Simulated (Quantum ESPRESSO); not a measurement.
## Collinear magnetic orders of CuS2 (Villamaninite) with Quantum ESPRESSO

A self-consistent run ends on one state, which hangs on the start. Several orders of CuS2 (Villamaninite) are started in Quantum ESPRESSO and their energies compared.

Program: Quantum ESPRESSO 7.5. Level of theory: LDA; plane waves with GBRV 1.5 LDA potentials, no spin-orbit coupling. Results are calculated unless marked as measured.

## 1. The structure

Symmetry: Pa-3, No. 205, cubic system. The conventional cell has a = 5.789 Å, b = 5.789 Å, c = 5.789 Å, α = 90.00°, β = 90.00°, γ = 90.00°. Nearest to Cu lie 6 S at 2.45 Å. S has 1 S at 2.03 Å and 3 Cu at 2.45 Å nearest. Farther neighbours and most contacts between anions are not listed.

As a file:

```cif
data_structure
_symmetry_space_group_name_H-M 'Pa-3'
_symmetry_Int_Tables_number 205
_cell_length_a 5.7891
_cell_length_b 5.7891
_cell_length_c 5.7891
_cell_angle_alpha 90.000
_cell_angle_beta 90.000
_cell_angle_gamma 90.000
_cell_volume 194.01
loop_
_atom_site_label
_atom_site_type_symbol
_atom_site_symmetry_multiplicity
_atom_site_Wyckoff_symbol
_atom_site_fract_x
_atom_site_fract_y
_atom_site_fract_z
_atom_site_occupancy
Cu1 Cu 4 a 0.00000 0.00000 0.00000 1
S1 S 8 c 0.39878 0.39878 0.39878 1
```

The cell comes from the Crystallography Open Database.

## 2. Run 1 (ferro ++++)

The signs are those of the starting moments on the seeded atoms, the atoms that are given a moment.

Input file pw.in:

```
&CONTROL
  calculation = 'scf'
  prefix = 'pwscf'
  outdir = './tmp'
  pseudo_dir = './pseudo'
  disk_io = 'nowf'
/
&SYSTEM
  ibrav = 0
  nat = 12
  ntyp = 2
  ecutwfc = 40
  ecutrho = 280
  nbnd = 81
  occupations = 'smearing'
  smearing = 'fd'
  degauss = 0.00367493
  nspin = 2
  starting_magnetization(1) = 0.0526
  starting_magnetization(2) = 0
/
&ELECTRONS
  conv_thr = 2.4d-08
  electron_maxstep = 150
  mixing_beta = 0.3
/
ATOMIC_SPECIES
Cu     63.5460 cu_lda_v1.2.uspp.F.UPF
S      32.0600 s_lda_v1.4.uspp.F.UPF
CELL_PARAMETERS angstrom
   5.7891000000    0.0000000000    0.0000000000
   0.0000000000    5.7891000000    0.0000000000
   0.0000000000    0.0000000000    5.7891000000
ATOMIC_POSITIONS crystal
Cu      0.0000000000    0.0000000000    0.0000000000
Cu      0.5000000000    0.0000000000    0.5000000000
Cu      0.5000000000    0.5000000000    0.0000000000
Cu      0.0000000000    0.5000000000    0.5000000000
S       0.3987800000    0.3987800000    0.3987800000
S       0.1012200000    0.6012200000    0.8987800000
S       0.8987800000    0.1012200000    0.6012200000
S       0.6012200000    0.8987800000    0.1012200000
S       0.6012200000    0.6012200000    0.6012200000
S       0.8987800000    0.3987800000    0.1012200000
S       0.1012200000    0.8987800000    0.3987800000
S       0.3987800000    0.1012200000    0.8987800000
K_POINTS automatic
4 4 4 0 0 0
```

Launch:

```console
> OMP_NUM_THREADS=1 mpirun -n 4 pw.x -nk 4 -in pw.in > pw.out
```

Log:

```text
Program PWSCF v.7.5 starts

     Message from routine setup:
     using ibrav=0 with symmetry is DISCOURAGED, use correct ibrav instead

     K-points division:     npool     =       4
     Subspace diagonalization in iterative solution of the eigenvalue problem:

     G-vector sticks info
     --------------------
     sticks:   dense  smooth     PW     G-vecs:    dense   smooth      PW
     Sum        2669    1533    437               103383    44713    7075

     Using Slab Decomposition

     bravais-lattice index     =            0
     lattice parameter (alat)  =      10.9398  a.u.
     unit-cell volume          =    1309.2716 (a.u.)^3
     number of atoms/cell      =           12
     number of atomic types    =            2
     number of electrons       =       124.00
     number of Kohn-Sham states=           81
     kinetic-energy cutoff     =      40.0000  Ry
     charge density cutoff     =     280.0000  Ry
     scf convergence threshold =      2.4E-08
     mixing beta               =       0.3000
     number of iterations used =            8  plain     mixing
     Exchange-correlation=  SLA  PZ   NOGX NOGC
                           (   1   1   0   0   0   0   0)

     celldm(1)=  10.939814  celldm(2)=   0.000000  celldm(3)=   0.000000
     celldm(4)=   0.000000  celldm(5)=   0.000000  celldm(6)=   0.000000

     crystal axes: (cart. coord. in units of alat)
               a(1) = (   1.000000   0.000000   0.000000 )
               a(2) = (   0.000000   1.000000   0.000000 )
               a(3) = (   0.000000   0.000000   1.000000 )

     reciprocal axes: (cart. coord. in units 2 pi/alat)
               b(1) = (  1.000000  0.000000  0.000000 )
               b(2) = (  0.000000  1.000000  0.000000 )
               b(3) = (  0.000000  0.000000  1.000000 )

     PseudoPot. # 1 for Cu read from file:
     cu_lda_v1.2.uspp.F.UPF
     Pseudo is Ultrasoft + core correction, Zval = 19.0
     Generated by new atomic code, or converted to UPF format
     Using radial grid of  867 points,  6 beta functions with:
                l(1) =   0
                l(2) =   0
                l(3) =   1
                l(4) =   1
                l(5) =   2
                l(6) =   2
     Q(r) pseudized with  8 coefficients,  rinner =    1.150   1.150   1.150
                                                       1.150   1.150

     PseudoPot. # 2 for S  read from file:
     s_lda_v1.4.uspp.F.UPF
     Pseudo is Ultrasoft + core correction, Zval =  6.0
     Generated by new atomic code, or converted to UPF format
     Using radial grid of  907 points,  6 beta functions with:
                l(1) =   0
                l(2) =   0
                l(3) =   1
                l(4) =   1
                l(5) =   2
                l(6) =   2
     Q(r) pseudized with  8 coefficients,  rinner =    1.300   1.300   1.300
                                                       1.300   1.300

     atomic species   valence    mass     pseudopotential
     Cu               19.00    63.54600     Cu( 1.00)
     S                 6.00    32.06000     S ( 1.00)

     Starting magnetic structure
     atomic species   magnetization
     Cu              0.053
     S               0.000

     24 Sym. Ops., with inversion, found (18 have fractional translation)

   Cartesian axes

     site n.     atom                  positions (alat units)
         1        Cu     tau(   1) = (   0.0000000   0.0000000   0.0000000  )
         2        Cu     tau(   2) = (   0.5000000   0.0000000   0.5000000  )
         3        Cu     tau(   3) = (   0.5000000   0.5000000   0.0000000  )
         4        Cu     tau(   4) = (   0.0000000   0.5000000   0.5000000  )
         5        S      tau(   5) = (   0.3987800   0.3987800   0.3987800  )
         6        S      tau(   6) = (   0.1012200   0.6012200   0.8987800  )
         7        S      tau(   7) = (   0.8987800   0.1012200   0.6012200  )
         8        S      tau(   8) = (   0.6012200   0.8987800   0.1012200  )
         9        S      tau(   9) = (   0.6012200   0.6012200   0.6012200  )
        10        S      tau(  10) = (   0.8987800   0.3987800   0.1012200  )
        11        S      tau(  11) = (   0.1012200   0.8987800   0.3987800  )
        12        S      tau(  12) = (   0.3987800   0.1012200   0.8987800  )

     number of k points=    11  Fermi-Dirac smearing, width (Ry)=  0.0037
                       cart. coord. in units 2pi/alat
        k(    1) = (   0.0000000   0.0000000   0.0000000), wk =   0.0156250
        k(    2) = (   0.0000000   0.0000000   0.2500000), wk =   0.0937500
        k(    3) = (   0.0000000   0.0000000  -0.5000000), wk =   0.0468750
        k(    4) = (   0.0000000   0.2500000   0.2500000), wk =   0.1875000
        k(    5) = (   0.0000000   0.2500000  -0.5000000), wk =   0.0937500
        [... 6 further k-points ...]

     Dense  grid:   103383 G-vectors     FFT dimensions: (  60,  60,  60)

     Smooth grid:    44713 G-vectors     FFT dimensions: (  48,  48,  48)

     Generating pointlists ...
     new r_m :   0.1748 (alat units)  1.9120 (a.u.) for type    1
     new r_m :   0.1446 (alat units)  1.5823 (a.u.) for type    2

     Initial potential from superposition of free atoms

     starting charge     119.9997, renormalised to     124.0000
     Starting wfcs are   84 randomized atomic wfcs

     Self-consistent Calculation

     iteration #  1     ecut=    40.00 Ry     beta= 0.30
     Davidson diagonalization with overlap
     ethr =  1.00E-02,  avg # of iterations =  5.4

     total energy              =   -1806.36800856 Ry
     estimated scf accuracy    <       2.43349511 Ry

     total magnetization       =     2.15 Bohr mag/cell
     absolute magnetization    =     2.45 Bohr mag/cell

     iteration #  2     ecut=    40.00 Ry     beta= 0.30
     Davidson diagonalization with overlap
     ethr =  1.96E-03,  avg # of iterations =  2.9

     total energy              =   -1806.95120057 Ry
     estimated scf accuracy    <       1.15508442 Ry

     total magnetization       =     0.53 Bohr mag/cell
     absolute magnetization    =     0.63 Bohr mag/cell

     iteration #  3     ecut=    40.00 Ry     beta= 0.30
     Davidson diagonalization with overlap
     ethr =  9.32E-04,  avg # of iterations =  2.2

     total energy              =   -1807.01133847 Ry
     estimated scf accuracy    <       0.16338612 Ry

     total magnetization       =     0.79 Bohr mag/cell
     absolute magnetization    =     0.89 Bohr mag/cell

     [... further iterations left out ...]

     iteration # 20     ecut=    40.00 Ry     beta= 0.30
     Davidson diagonalization with overlap
     ethr =  4.65E-09,  avg # of iterations =  4.1

     total energy              =   -1807.06408729 Ry
     estimated scf accuracy    <       0.00003788 Ry

     total magnetization       =     0.00 Bohr mag/cell
     absolute magnetization    =     0.00 Bohr mag/cell

     iteration # 21     ecut=    40.00 Ry     beta= 0.30
     Davidson diagonalization with overlap
     ethr =  4.65E-09,  avg # of iterations =  4.0

     total energy              =   -1807.06409365 Ry
     estimated scf accuracy    <       0.00000234 Ry

     total magnetization       =     0.00 Bohr mag/cell
     absolute magnetization    =     0.00 Bohr mag/cell

     iteration # 22     ecut=    40.00 Ry     beta= 0.30
     Davidson diagonalization with overlap
     ethr =  1.89E-09,  avg # of iterations =  1.9

     total energy              =   -1807.06409400 Ry
     estimated scf accuracy    <       0.00000022 Ry

     total magnetization       =    -0.00 Bohr mag/cell
     absolute magnetization    =     0.00 Bohr mag/cell

     iteration # 23     ecut=    40.00 Ry     beta= 0.30
     Davidson diagonalization with overlap
     ethr =  1.77E-10,  avg # of iterations =  4.0

     Magnetic moment per site  (integrated on atomic sphere of radius R)
     atom   1 (R=0.175)  charge= 17.5298  magn=  0.0000
     atom   2 (R=0.175)  charge= 17.5298  magn=  0.0000
     atom   3 (R=0.175)  charge= 17.5298  magn=  0.0000
     atom   4 (R=0.175)  charge= 17.5298  magn=  0.0000
     atom   5 (R=0.145)  charge=  2.9564  magn=  0.0000
     atom   6 (R=0.145)  charge=  2.9564  magn=  0.0000
     atom   7 (R=0.145)  charge=  2.9564  magn=  0.0000
     atom   8 (R=0.145)  charge=  2.9564  magn=  0.0000
     atom   9 (R=0.145)  charge=  2.9564  magn=  0.0000
     atom  10 (R=0.145)  charge=  2.9564  magn=  0.0000
     atom  11 (R=0.145)  charge=  2.9564  magn=  0.0000
     atom  12 (R=0.145)  charge=  2.9564  magn=  0.0000

     End of self-consistent calculation

     [... lines left out ...]
     the Fermi energy is     9.3234 ev

!    total energy              =   -1807.06409405 Ry
     estimated scf accuracy    <       0.00000002 Ry
     smearing contrib. (-TS)   =      -0.00322937 Ry
     internal energy E=F+TS    =   -1807.06086468 Ry

     The total energy is F=E-TS. E is the sum of the following terms:
     one-electron contribution =   -1487.92049767 Ry
     hartree contribution      =     799.37467871 Ry
     xc contribution           =    -220.20405124 Ry
     ewald contribution        =    -898.31099448 Ry

     total magnetization       =     0.00 Bohr mag/cell
     absolute magnetization    =     0.00 Bohr mag/cell

     convergence has been achieved in  23 iterations

=------------------------------------------------------------------------------=
   JOB DONE.
=------------------------------------------------------------------------------=
```

It took 2.8 min on 4 MPI ranks of Arm Neoverse V1, shared host; peak memory 0.94 GiB.

The spin moment in the atom's sphere vanishes on all atoms.

Read from the output:

* smearing term TS: 0.04394 eV
* magnetization: 0 μB
* absolute magnetization: 0 μB
* final state: non-magnetic

[end of part 1 of 2]

[Logs and program files are shortened in this print: banners, set-up blocks, solver, clock and traceback lines can be left out without a mark of their own.]

[Logs are printed without paths, hosts, clocks, repeated set-up lines and the standing remarks that a program may print on its own settings, such as how far it seeks lower states.]

[Hosts, paths, dates, database ids (printed as entryN), source tags and the programs' standing remarks are cut or masked in the printed files.]

[Where a cell is said to come from a database of computed structures, the database is the Materials Project.]
